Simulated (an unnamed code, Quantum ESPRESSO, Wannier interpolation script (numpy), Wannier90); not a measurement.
# FeCo in the unnamed code and in Quantum ESPRESSO with Wannier90, part 2 of 2

The same cell of FeCo goes through two programs. Which numbers are robust?

unnamed code, and Quantum ESPRESSO with Wannier90; PBEsol, plane waves, spinors with spin–orbit coupling; Wannier interpolation.

So far. Step 4 (Interpolation on dense meshes): On the meshes from coarse to fine the spin Hall component z:xy at 300 K reads -19, -186 and -137 (hbar/e) S/cm. The last step changes it by about 35 %, so the sum is not converged. Step 5 (SCF on spinors, Quantum ESPRESSO): The run ends ferromagnetic, in the typed pattern.

## (7) Overlaps, projections and spin matrices

Level of this step: PBEsol plane-wave DFT on spinors with spin-orbit coupling, PseudoDojo norm-conserving fully relativistic potentials; Wannier functions (Quantum ESPRESSO).

Overlaps between neighbouring points give spreads and the position operator; the spin matrices serve the spin current.

The input, pw2wan.in:

```
&inputpp
  outdir = './tmp', prefix = 'w', seedname = 'w'
  write_mmn = .true., write_amn = .true., write_spn = .true., spn_formatted = .true.
/
```

The run is started by

```console
> OMP_NUM_THREADS=1 mpirun -n 2 pw2wannier90.x -in pw2wan.in > pw2wannier90.out
```

The program printed:

```text
[excerpt: banner, timings and solver notes left out]
[banner, memory and clock lines left out]
     Reading nscf_save data
     ./tmp/w.save/
     IMPORTANT: XC functional enforced from input :
     Exchange-correlation= PBESOL
                           (   1   4  10   8   0   0   0)
     Any further DFT definition will be discarded
     Please, verify this is what you really want
     Reading collected, re-writing distributed wavefunctions
      Spin CASE ( non-collinear )
  Wannier mode is: standalone
  -----------------
  *** Reading nnkp
  -----------------
[...]
0.576641    0.000000    0.812932  1  1  1    1.000000
[... cut ...]
  *** Compute  A projections
  Number of local k points =      144
  AMN calculated
  ---------------
  *** Compute  M
  ---------------
  Number of local k points =      144
  MMN calculated
  ------------------
  *** Compute  Spin
  ------------------
  Number of local k points =      144
  SPIN calculated
  *** Orbital terms are not computed
  *** SHC terms are not computed
  ----------------
  *** Write bands
  ----------------
  *** Plot info is not printed
  *** Parity info is not printed
  ------------
  *** Stop pp
  ------------
     Internal routines:
     Internal routines:
```

## (8) Wannier90

The subspace is chosen for smoothness across the zone with the frozen states kept; with no localisation steps the functions are the projections of the trial orbitals on that subspace.

The input, w.win:

```
num_wann = 36
num_bands = 74
exclude_bands = 1-16
dis_win_max = 69.14
dis_froz_max = 21.58
dis_num_iter = 100
dis_conv_tol = 1e-7
dis_mix_ratio = 0.8
num_iter = 0
conv_tol = 1e-6
conv_window = 4
num_print_cycles = 50
guiding_centres = true
spinors = true
spn_formatted = true
write_u_matrices = true
begin projections
f=0.500000,0.500000,0.500000:s;p;d
f=0.000000,0.000000,0.000000:s;p;d
end projections
begin unit_cell_cart
ang
 1.41672541 -2.00724855 0.00000000
 1.41672541 2.00724855 0.00000000
 0.00000000 0.00000000 3.99452023
end unit_cell_cart
begin atoms_frac
Fe 0.50000000 0.50000000 0.50000000
Co 0.00000000 0.00000000 0.00000000
end atoms_frac
mp_grid = 6 6 4
begin kpoints
 0.0000000000 0.0000000000 0.0000000000
 0.0000000000 0.0000000000 0.2500000000
 0.0000000000 0.0000000000 0.5000000000
 ... (the rest of the uniform mesh)
end kpoints
```

The run is started by

```console
> OMP_NUM_THREADS=1 mpirun -n 2 wannier90.x w > wannier90.out
```

The program printed:

```text
[excerpt: banners, tables of k-points and intermediate centres left out]
                                    SYSTEM
                                    ------
                              Lattice Vectors (Ang)
                    a_1     1.416725  -2.007249   0.000000
                    a_2     1.416725   2.007249   0.000000
                    a_3     0.000000   0.000000   3.994520
                   Unit Cell Volume:      22.71859  (Ang^3)
                        Reciprocal-Space Vectors (Ang^-1)
                    b_1     2.217503  -1.565124   0.000000
[...]
 All done: wannier90 exiting
```

This step gave:

* gauge-invariant spread: 19.56 Å²
* diagonal spread: 1.52e-5 Å²
* off-diagonal spread: 16.33 Å²
* total spread: 35.89 Å²

Interpolated by postw90 (geninterp) along a path through the zone, the model misses the run's bands near the Fermi energy by 13 meV r.m.s. (105 meV at most).

## (9) Sums over the zone

The same sums are made on Wannier90's model.

A script takes Wannier90's subspace and gauge as they are, with no iterations of its own, and reads the exact spin matrices. Pairs of states closer than 0.02 eV are damped in the spin and orbital sums (the key broadening serves the optics alone). Meshes are rounded to multiples of the Wannier mesh, and the results are averaged over the point group, which imposes its zeros and equalities. Vectors are given as (σ_yz, σ_zx, σ_xy). The axis is that of the majority spin, which the programs print as a positive magnetization (up less down electrons); the magnetic moment of electrons points against their spin, so papers that count along it give the other sign.

The input, berry.in:

```
seed = w
model = wannier90
reduce_mesh = true
fermi_energy = 18.58383
temperature = 300
threads = 2
electrons = 17
moments = 0.000 -0.000 2.621  -0.000 0.000 1.795
meshes = 18 18 12  36 36 24  54 54 36
outer_window = 9.31 69.14
frozen_window = 9.31 21.58
broadening = 0.05
plane = -0.0 -0.5 -0.5  0 1 0  0 0 1
plane_points = 61
node_window = 0.2
node_mesh = 14
```

The run is started by

```console
> python berry.py berry.in
```

The program printed:

```text
Wannier interpolation of Berry-phase quantities

 bands 74, functions 36, k-points 144 (6 6 4), neighbours 8
 states in the outer window: 61 to 73; frozen: 20 to 24
 subspace: Omega_I = 19.5642 A^2 [...]; least singular value of the projections 2.36e-01; [...]; share on the trial orbitals 0.9816
 total spread 35.8942 A^2
   n      centre (A)                     spread (A^2)
   1    1.4167    0.0000    1.9973     1.6449
   2    1.4167    0.0000    1.9973     1.6774
   3    1.4167    0.0000    1.9973     1.6102
   4    1.4167    0.0000    1.9973     1.6618
   5    1.4167    0.0000    1.9973     1.5737
   6    1.4167    0.0000    1.9973     1.6144
[...]
sums are averaged over 8 operations of the point group (4 with time reversal)
 Fermi level of the model for 17 electrons at 300 K: 18.5517 eV (-32 meV from the typed one)
 model ready after 9 s

 anomalous Hall conductivity at the Fermi level (S/cm)
   mesh            T = 0: yz          zx          xy    |  T: yz          zx          xy       seconds   points summed
   18   18   12          0.0         0.0      -583.4  |         0.0         0.0      -577.1       5.4      3888
   36   36   24          0.0         0.0     -1245.4  |         0.0         0.0      -850.0      10.1      7488
   54   54   36          0.0         0.0      -879.2  |         0.0         0.0      -835.4      24.4     18000
 mesh 18 18 12: spin Hall z:xy x:yz y:zx     -34.6     949.8     676.2; orbital    1556.5     286.5    1968.9; Nernst   0.000   0.000   1.252
 mesh 36 36 24: spin Hall z:xy x:yz y:zx    -200.8     798.7     569.3; orbital    1484.6     421.2    1900.1; Nernst   0.000   0.000   0.889
 mesh 54 54 36: spin Hall z:xy x:yz y:zx    -143.9     834.3     412.2; orbital    1458.5     379.2    1914.8; Nernst   0.000   0.000   0.995
 largest part removed by the averaging on the shifted mesh 18 18 12 (noise of model and mesh): ahc 43, shc 115, ohc 197

 at the Fermi level, T = 300 K: states below 16.997, density of states 1.699 /eV a cell
 anomalous Nernst conductivity yz zx xy (A/(m K)):     0.000     0.000     0.995
 plasma energies xx yy zz (eV):    6.544    6.532    6.202
 spin moment of the model (muB):    0.000    0.000    4.386
 orbital moment about the atoms (muB):   0.0000   0.0000   0.1495
 spin Hall conductivity ((hbar/e) S/cm); rows current, columns field
   x         0.0        0.0        0.0
             0.0        0.0      834.3
             0.0     -274.9        0.0
   y         0.0        0.0     -391.7
             0.0        0.0        0.0
           412.2        0.0        0.0
   z         0.0     -143.9        0.0
           121.9        0.0        0.0
             0.0        0.0        0.0
 orbital (atom-centred) Hall conductivity ((hbar/e) S/cm); rows current, columns field
   x         0.0        0.0        0.0
             0.0        0.0      379.2
             0.0    -1826.5        0.0
   y         0.0        0.0    -2226.6
             0.0        0.0        0.0
          1914.8        0.0        0.0
   z         0.0     1458.5        0.0
         -1353.5        0.0        0.0
             0.0        0.0        0.0
[...]
curvature map on 61 x 61 points: largest |Omega| x y z (A^2)       54.3       19.0      155.2

 touching points of neighbouring bands within 0.2 eV: 28 found (13 s; the search isn't exhaustive)
    k (fractional)              lower band  E-EF (eV)  Chern number
   0.3112   0.3114   0.0000       16      -0.023 line or unresolved
   0.2201   0.0851   0.0000       18      -0.132 line or unresolved
   0.0851   0.2201   0.0000       18      -0.132 line or unresolved
  -0.3507   0.1638  -0.5000       19      -0.031 line or unresolved
   0.1638  -0.3507  -0.5000       19      -0.031 line or unresolved
  -0.0056   0.0159   0.0000       18       0.001 line or unresolved
  -0.0159   0.0115   0.0000       18      -0.017 line or unresolved
  -0.1909   0.3603   0.5000       17      -0.064 line or unresolved
   0.3603  -0.1909   0.5000       17      -0.064 line or unresolved
   0.2587   0.2587   0.2488       17       0.031 line or unresolved
   0.2587   0.2587  -0.2488       17       0.031 line or unresolved
  -0.3081   0.2682  -0.5000       18      -0.151 line or unresolved
   0.2682  -0.3081  -0.5000       18      -0.151 line or unresolved
  -0.0514   0.0937  -0.5000       19      -0.157 line or unresolved
   0.0937  -0.0514  -0.5000       19      -0.157 line or unresolved
  -0.3519   0.1924  -0.5000       19      -0.052 line or unresolved
   0.1924  -0.3519  -0.5000       19      -0.052 line or unresolved
   0.2867  -0.4229   0.0000       16      -0.138 line or unresolved
  -0.4229   0.2867   0.0000       16      -0.138 line or unresolved
  -0.0104  -0.2717   0.0000       18       0.122 line or unresolved
  -0.2717  -0.0104   0.0000       18       0.122 line or unresolved
   0.0276   0.4985   0.4767       16       0.000 line or unresolved
   0.4985   0.0276   0.4767       16       0.000 line or unresolved
  -0.2390   0.2390   0.1930       18       0.173       +1
   0.2390  -0.2390   0.1930       18       0.173       +1
  -0.2390   0.2390  -0.1930       18       0.173       -1
   0.2390  -0.2390  -0.1930       18       0.173       -1
   0.4962  -0.4854   0.0000       15      -0.070 line or unresolved

 done after 69 s
```

It took 69 s on 2 threads; peak memory 0.55 GiB.

Counting electrons on the dense mesh moves the Fermi energy by -32 meV from the typed one; the mesh and smearing of the self-consistent run and the miss of the model all enter. All sums of the script use the moved value.

The model follows the run's bands within 1.5 eV of the Fermi energy to 13 meV r.m.s. and 105 meV at worst, inside the 50 and 400 meV that were set as limits.

On the meshes from coarse to fine the Hall conductivity along the spin axis at 300 K reads -577, -850 and -835 S/cm. The last step changes it by about 2 %.

On the meshes from coarse to fine the spin Hall component z:xy at 300 K reads -35, -201 and -144 (hbar/e) S/cm. The last step changes it by about 40 %, so the sum is not converged.

## (10) Side by side

Potentials: norm-conserving in the unnamed code, norm-conserving in Quantum ESPRESSO (the same PseudoDojo files). Cutoffs 1040 and 898 eV, self-consistent meshes 9×9×5 and 9×9×5, smearing 0.05 and 0.05 eV.

```csv
quantity,unnamed code,Quantum ESPRESSO
Hall conductivity along the spin axis (S/cm),-811,-835
spin Hall conductivity ((hbar/e) S/cm),-137,-144
"miss along the path near the Fermi energy, r.m.s. (eV)",0.008971,0.013
```

The runs together. Anomalous Hall conductivity against shift of the Fermi energy, zero at the neutral filling:

```csv
shift of the Fermi energy (eV),unnamed code (S/cm),Quantum ESPRESSO (S/cm)
-1.50,-511,-408
-1.35,-502,-477
-1.20,-678,-708
-1.05,-758,-871
-0.95,-692,-532
-0.80,-795,-752
-0.65,-985,-908
-0.50,-1120,-1285
-0.35,-531,-683
-0.20,-461,-478
-0.05,-720,-738
0.00,-811,-835
0.05,-856,-896
0.20,-902,-862
0.35,-232,-300
0.50,-112,-112
0.65,-319,-345
0.80,-204,-304
0.95,-122,-117
1.05,-38.3,-72.5
1.20,151,113
1.35,-42.6,-107
1.50,416,383
```

## (11) By hand

The volume an atom is 11.36 Å³, and its cube root, d = 2.25 Å, serves as a length scale. One conductance quantum over that length gives (e²/h)/d = 3.874×10⁻⁵ S / 2.25×10⁻⁸ cm = 1722 S/cm. The computed -835 S/cm is -0.48 of that. For a sample with a resistivity of 50 μΩ cm (σ = 2×10⁴ S/cm, a value assumed for the example) the Hall angle would be -835/20000 = -4.2 %.

## (12) Outcome

```
Hall conductivity along the spin axis, unnamed          : -811 S/cm
Hall conductivity along the spin axis, Quantum ESPRESSO : -835 S/cm
spin Hall conductivity, unnamed                         : -137 (hbar/e) S/cm
spin Hall conductivity, Quantum ESPRESSO                : -144 (hbar/e) S/cm
```

What this shows: The Hall conductivities, -811 and -835, differ by 2.9 % of the larger, which lies inside the last mesh step of the sums (58), so no difference between the programs is shown. The spin Hall conductivities, -137 and -144, differ by 4.9 % of the larger, which lies inside the last mesh step of the sums (57), so no difference between the programs is shown. In doubt for the unnamed code: the spin Hall value (not converged in the mesh; on the coarsest mesh the averaging over the point group removed a part that isn't small against it). A shift of the Fermi energy by ±0.1 eV moves the largest component of the unnamed-code model between -1062 and -574 S/cm, so doping, disorder or another functional can change it much. Leaving out the off-diagonal position elements (the tight-binding limit) moves the Hall vector by 0.32 %. In doubt for Quantum ESPRESSO: the spin Hall value (not converged in the mesh; on the coarsest mesh the averaging over the point group removed a part that isn't small against it). Over the scan the two curves (xy) lie furthest apart at a shift of -0.90 eV (-757 against -545), which is 17 % of the larger curve's peak. Both models are summed by one script on like meshes, so this tests the states and the Wannier functions, not the sum. The spin operators differ too: projected for the unnamed code, exact for Quantum ESPRESSO. postw90, at 0 K, on coarse meshes and at the typed Fermi energy (+32 meV from the one used above), gives a Hall vector of (0, 0, -666) S/cm on 14×14×8; sums at 0 K on such meshes scatter, so these are rough checks. The self-consistent runs give net moments of 4.31 and 4.31 μB a cell. In the results only the spin Hall component with the spin along the moments is given; where spin–orbit splittings are small, it also hangs on the damping of close pairs (0.02 eV here). Only the intrinsic part is computed; wherever there are carriers, scattering adds side-jump and skew parts of either sign. The typed magnetic state was kept; it was not shown to be the lowest, and a real sample may order otherwise. The cell comes from a database of computed structures and need not be a phase that has been made.

[Logs and program files are shortened in this print: banners, set-up blocks, solver, clock and traceback lines can be left out without a mark of their own.]

[Logs are printed without paths, hosts, clocks, repeated set-up lines and the standing remarks that a program may print on its own settings, such as how far it seeks lower states.]

[Hosts, paths, dates, database ids (printed as entryN), source tags and the programs' standing remarks are cut or masked in the printed files.]

[Where a cell is said to come from a database of computed structures, the database is the Materials Project.]

[Lattice constants of own cells that a recipe calls measured were typed without a cited source.]

[This study's Quantum ESPRESSO runs used version 7.5.]
